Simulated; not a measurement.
# The substitutional impurity Sr_Si in Si3N4 (P6_3/m) at charge +1, part 2 of 2

Aim: the structure, spin and electronic states of Sr_Si in Si3N4 (P6_3/m) with charge +1. The model is a cell of 126 host atoms with 1 Si taken out and 1 Sr put in.

Plane-wave PAW DFT, PBEsol; relaxation and single points of a defect supercell at fixed charge in a uniform background.

So far: The structure; Relaxing the atoms, PBEsol.

**3. Levels and charges at this geometry**

Level of this step: plane-wave PAW DFT, PBEsol; single point of a charged defect supercell on the structure relaxed with PBEsol; PAW set soft_1.

Defect states can disperse in a cell of this size, so the energy is taken again at a 2×2×2 shifted mesh, on the relaxed structure. This run also reports how far each state near the gap is spread, and the spin density at the nuclei.

The sampling is now a 2×2×2 shifted mesh.

Contents of qp1_M3.point/input.yaml:

```yaml
crystal:
  checkpoint: "../qp1_M3.relax.run"
  host: checkpoint
total_charge: 1
basis:
  ecutwfc: 420
  xc_grid: 2
hamiltonian:
  xc: pbesol
  pseudopotentials: { kind: paw, paw: { folder: soft_1 }, xc_functional: pbe }
kpoints:
  mp_grid: { grid: [2, 2, 2], shift: [0.5, 0.5, 0.5] }
magnetization:
  spin_polarized: true
  initial_magnetization: 3
  spin_locking: { lock_magnetization: hard }
scf:
  occupations: { method: fermi_dirac, width: 0.01 }
  max_iter: 100
output:
  forces: true
  eigenvalues: true
  charged_corrections:
    epsilon: [4.29, 4.29, 4.37]
    static_epsilon: [8.29, 8.29, 8.25]
    defect_position: [0.352834, 0.473222, 0.583333]
  eigenstates: { localisation: true }
  populations: true
  efg: {}
checkpoint:
  read: "../qp1_M3.relax.run"
  write: "../qp1_M3.point.run"
  compress: false
  write_wavefunctions: false
  write_every: 100000
```

On the command line:

```bash
$ dft run input.yaml --threads 4 --pin off --max-ram 15073MiB --backend cpu --events-out ev --progress --plain --runs-dir out
```

Numbers of over 12 decimals in the logs are rounded to 6 here.

The program printed:

```text
[...]
crystal.checkpoint: the structure is that of <dir>, a `relax` run, at its step 10: its result, under pbesol at a charge of 1 e; 126 atoms read, 0 with a starting moment; crystal.structure_sha256 for this input is
Sr: output.efg is read without spin–orbit coupling, which moves field gradients at and beside such atoms by some per cent and up to a factor of two; PAW files take it under magnetization.noncollinear and magnetization.spin_orbit
[...]
Crystal: 126 atoms, lattice volume = 1318.628 Å³
Basis set: ecut = 420 eV, 25805 PW (Γ), exchange–correlation on 180×180×120 points (8 copies of the dense FFT grid, shifted against one another)
Bands: 418, of which v1, the nominal top of the filled ones, is band 291 counted from 1 (290 counted from 0)
Symmetry: 1 space group operations
[...]
k-points: 4 of 8 (time reversal used)
[...]
Stability of the state it starts from, as read at its close in the collinear treatment: not read negative (Ritz values of 1 − χ₀K, real part plus size of imaginary part, from 1.0 to 1.3, by its mixing steps under no symmetry); [...]
Starting moments: Σ|m| = 3 μB on 126 of 126 sites; this step starts from the density that it was given
[...]
iter 1 solved again at ethr=9.36e-6 eV; its pass at ethr=3.10e-3 eV (dr2=5.44e-2 eV) is discarded
[...]
SCF iter  12: F=-63834.922209 eV  HF=-63834.922209 eV  |F-HF|=3.18e-9  |Δ(HF+E_count)|=   1.75e-8  Δρ=5.47e-7 (↑2.64e-7 ↓5.47e-7)  dr2=1.06e-8  dr2_m=5.89e-10  M=3.000 μB ∫|m|=3.181 μB  ethr=1.72e-11  ⟨swp⟩=2.0  Hψ=9315  notcnv=0
SCF 1 converged in 12 iterations: F = -63834.922209 eV  dr2 = 1.06e-8
[...]
SCF converged after 12 iterations
[...]
Magnetization: 3.0000 μB (292.0000 up, 289.0000 down)
Absolute magnetization: 3.1842 μB (∫|ρ↑−ρ↓|, with the PAW one-centre terms)
[...]
Per-site moments (μB) at R_I (Å): [(0.000457708, 0.710354), (0.000553621, 0.685104), (0.000216136, 0.708326), [... 123 left out ...]
Free energy (F): -63834.922209 eV
[...]
Internal energy: -63834.919256 eV  (E = F + TS)
E sigma→0 (E₀):  -63834.920733 eV
Entropy (-TS):   -0.002954 eV (-0.023 meV/atom)
Fermi energy:    8.118670 (↑ 10.329981, ↓ 8.118456) eV
[...]
--- Forces (eV/Å), atoms counted from 1 ---
  atom   1  Si     0.03210619    -0.01654826     0.00319203
  atom   2  Si    -0.00865740    -0.00638401     0.03489719
  [... 41 atoms left out ...]
  atom  44  Sr    -0.06351792    -0.03897741    -0.00594142
  [... 4 atoms left out ...]
  atom  49  Si     0.06266229    -0.01009991     0.10942283
  [... 12 atoms left out ...]
  atom  62  N      0.00635912    -0.03758143    -0.00347049
  [... 4 atoms left out ...]
  atom  67  N      0.01453250     0.02792531     0.01697449
  [... 3 atoms left out ...]
  atom  71  N      0.02610868     0.01385120     0.00457657
  [... 11 atoms left out ...]
  atom  83  N     -0.00082266     0.02235348    -0.00115719
  [... 2 atoms left out ...]
  atom  86  Si    -0.01063570    -0.02212300    -0.02291985
  [... 4 atoms left out ...]
  atom  91  Si     0.05929927     0.04169372    -0.10926878
  [... 21 atoms left out ...]
  atom 113  N      0.00133772     0.04157160    -0.01340016
  [... 13 atoms left out ...]
  max |Σ_I F_I| component: 5.95e-5 eV/Å
--- PAW observables at the nuclei: V_zz in 10²¹ V/m², potentials from the cell's mean, atoms counted from 1 ---
  [... 2 lines on atoms farther from the defect left out ...]
  atom   2  Si V_zz =    +1.922962   η = 0.5847   by run symmetry: allowed
            electrostatic potential = -1360.392624 V   contact ρ = 12820.380408 e/Å³   contact ρ_s (e/Å³): all electrons -0.093050, valence -0.090744
  [... 82 lines on atoms farther from the defect left out ...]
  atom  44  Sr V_zz =    -5.889932   η = 0.6574   by run symmetry: allowed
[...]
atom  49  Si V_zz =    -2.198504   η = 0.6572   by run symmetry: allowed
[...]
atom  62  N  V_zz =    -4.411534   η = 0.6862   by run symmetry: allowed
[...]
atom  67  N  V_zz =    -4.273828   η = 0.1428   by run symmetry: allowed
[...]
atom  71  N  V_zz =    -2.295342   η = 0.6186   by run symmetry: allowed
[...]
atom  83  N  V_zz =    -4.306607   η = 0.1124   by run symmetry: allowed
[...]
atom  86  Si V_zz =    +2.019311   η = 0.7590   by run symmetry: allowed
[...]
atom  91  Si V_zz =    -2.216011   η = 0.6639   by run symmetry: allowed
[...]
atom 113  N  V_zz =    +2.114977   η = 0.6017   by run symmetry: allowed
[...]
F Makov-Payne    = n/a  (the rows are of the electrons' constant alone; dft place-levels tells what screens the charge)
[...]
--- Band table (eV; the first three rows and the last of 8) ---
[...]
[... further k-points left out ...]
--- Löwdin populations: 126 sites ---
  site symbol       q [e]    m [muB]
     0     Si      2.6366    -0.0004
     1     Si      2.6880    -0.0078
  [... 41 atoms left out ...]
    43     Sr      8.1280     0.0424
  [... 4 atoms left out ...]
    48     Si      2.6518    -0.0087
  [... 12 atoms left out ...]
    61      N      5.8647     0.5967
  [... 4 atoms left out ...]
    66      N      5.9566     0.3095
  [... 3 atoms left out ...]
    70      N      5.9663     0.3306
  [... 11 atoms left out ...]
    82      N      5.9094     0.0152
  [... 2 atoms left out ...]
    85     Si      2.6851    -0.0067
  [... 4 atoms left out ...]
    90     Si      2.6515    -0.0085
  [... 21 atoms left out ...]
   112      N      5.9902     0.2751
  [... 13 atoms left out ...]
  spilling = 0.014288 (of n_electrons = 581.000000)
```

Run time: 11 min. Hardware: 4 threads of Arm Neoverse V1, shared host; peak memory 9.9 GiB; 40 min of CPU time.

The column dr2 measures how far the density is from self-consistency, as an energy; F and HF (Harris–Foulkes) agree once it is small.

Under PBEsol at a 2×2×2 shifted mesh the largest force component on this structure is 0.11 eV/Å, so it isn't at rest in these settings.

States next to the filling edge at the first k-point, on the run's own zero (eigenstates.tsv). The participation number counts the atoms that a state is spread over, of 126; bands count from 0.

```tsv
spin	band	energy (eV)	occupation	participation	largest share on	share
down	283	7.716	1.00	26.0	N113	0.15
down	284	7.773	1.00	40.8	N19	0.06
down	285	7.809	1.00	39.6	N71	0.07
down	286	7.844	1.00	35.7	N62	0.08
down	287	7.923	1.00	30.0	N62	0.13
down	288	8.006	1.00	39.4	N119	0.08
down	289	8.161	0.01	16.0	N71	0.15
down	290	8.188	0.00	15.8	N67	0.18
down	291	8.556	0.00	5.3	N62	0.37
down	292	12.630	0.00	50.5	Si56	0.07
down	293	12.712	0.00	65.8	Si56	0.06
up	286	7.719	1.00	34.4	N108	0.07
up	287	7.774	1.00	38.7	N113	0.07
up	288	7.832	1.00	33.5	N113	0.08
up	289	7.861	1.00	27.9	N22	0.10
up	290	7.934	1.00	54.4	N108	0.04
up	291	8.003	1.00	41.0	N62	0.06
up	292	12.600	0.00	42.9	Si56	0.09
up	293	12.693	0.00	68.5	Si56	0.05
up	294	12.837	0.00	95.6	Si56	0.03
up	295	12.884	0.00	96.3	Si100	0.02
up	296	12.986	0.00	44.1	Si4	0.06
```

Löwdin populations of the atoms near the centre, and their excess over far atoms of the same element, which can also hold differences between inequivalent host sites (the log counts sites from 0):

```tsv
atom	distance from the centre (Å)	electrons	excess
Sr44	0.34	8.128	-
N67	2.03	5.957	0.058
N113	2.11	5.990	0.092
N71	2.14	5.966	0.068
N62	2.52	5.865	-0.034
Si86	2.94	2.685	0.050
Si2	2.96	2.688	0.053
N83	3.01	5.909	0.011
```

The largest moments in the atoms' spheres: N62 0.39, N71 0.21, N67 0.18, N76 0.17, N113 0.17, N35 0.09 μB.

Isotropic hyperfine couplings from the contact spin densities (Fermi contact term with core polarisation, no dipolar part), the largest:

```tsv
atom	isotope	distance from the centre (Å)	contact spin density (e/Å³)	A (MHz)
Si52	29Si	3.26	-0.197	8.7
Si56	29Si	3.27	-0.149	6.6
Sr44	87Sr	0.34	0.618	-5.9
N62	14N	2.52	0.341	5.4
Si47	29Si	3.21	-0.106	4.6
Si49	29Si	3.16	-0.100	4.4
Si91	29Si	3.16	-0.100	4.4
Si2	29Si	2.96	-0.0930	4.1
Si86	29Si	2.94	-0.0842	3.7
Si89	29Si	3.20	-0.0838	3.7
```

From the caveats of place-levels on the PBEsol run of this state at a 2×2×2 shifted mesh, each cut to its opening words:

- charge +1 (3 μB): it parts from the run at its places by a charge that spreads by about 3.3 Å along one vector (2 Å or more is wide), by its potential at epsilon [4.29, 4.29, [...]
- charge +1 (3 μB): a band-filling correction moves a carrier to the host's band edge, which changes its energy by -0.246 eV

**4. Summary of results**

```yaml
charge: +1
total_moment: 3.00 μB, locked in the input
energy_gained_in_the_first_finished_relaxation_of_this_state_as_set_up: 14.05 eV, from the randomly displaced start
largest_displacement_from_the_ideal_sites: 0.79 Å
neighbours_of_sr44: N 2.21, N 2.21, N 2.22, N 2.28, N 2.74, Si 2.93, Si 2.97 Å
move_of_sr44_off_its_site: 0.35 Å
states_at_the_filling_edge: filled in part
largest_moment_in_an_atom_s_sphere: 0.39 μB on N62
```

In words: At charge +1 the cell relaxes by 14.05 eV from its start (a figure that depends in part on that start) in its first finished relaxation; after the last one (PBEsol) atoms stand up to 0.79 Å from the ideal sites. place-levels (PBEsol) holds charge +1 at 3 μB (lowest) and 1 μB (0.01 eV over the lowest), and puts (+1/0) at -0.03 eV (with band filling) above the valence top, with a gap of 4.19 eV. The energy fell by 14.048 eV from the randomly displaced start; against the sites as typed, N62 ends farthest off, by 0.79 Å, once the mean shift is taken out. Against a neutral run at the same places, place-levels reads the difference in charge as wide (3.28 Å where it is widest against the cell, wide from 1.98 Å); the carrier so read can be that of either run. Under PBEsol at a 2×2×2 shifted mesh, some levels at the filling edge are filled in part, under a smearing of 0.01 eV. Under PBEsol at a 2×2×2 shifted mesh, the place-levels run that reads this state adds a band-filling term of -0.25 eV, which it does where it finds carriers beyond a band edge of the host. Under PBEsol the spin or a carrier reads as spread out; as far as it is, those hyperfine couplings shrink as the cell grows and aren't those of a centre alone. What this leaves open: the images are only 8.7 Å apart; PBEsol makes the gap too small and tends to spread out bound carriers; force components of up to 0.11 eV/Å remain in a run at the final settings.

[Logs are printed without paths, hosts, clocks, repeated set-up lines and the standing remarks that a program may print on its own settings, such as how far it seeks lower states.]

[Hosts, paths, dates, database ids (printed as entryN), source tags and the programs' standing remarks are cut or masked in the printed files.]

[A defect's name tells the site on which it was built; relaxed atoms can leave that site.]

[For some hosts the program warned that the k-mesh of the response run may be too coarse for force constants and the static dielectric constant; such warnings are not shown here.]
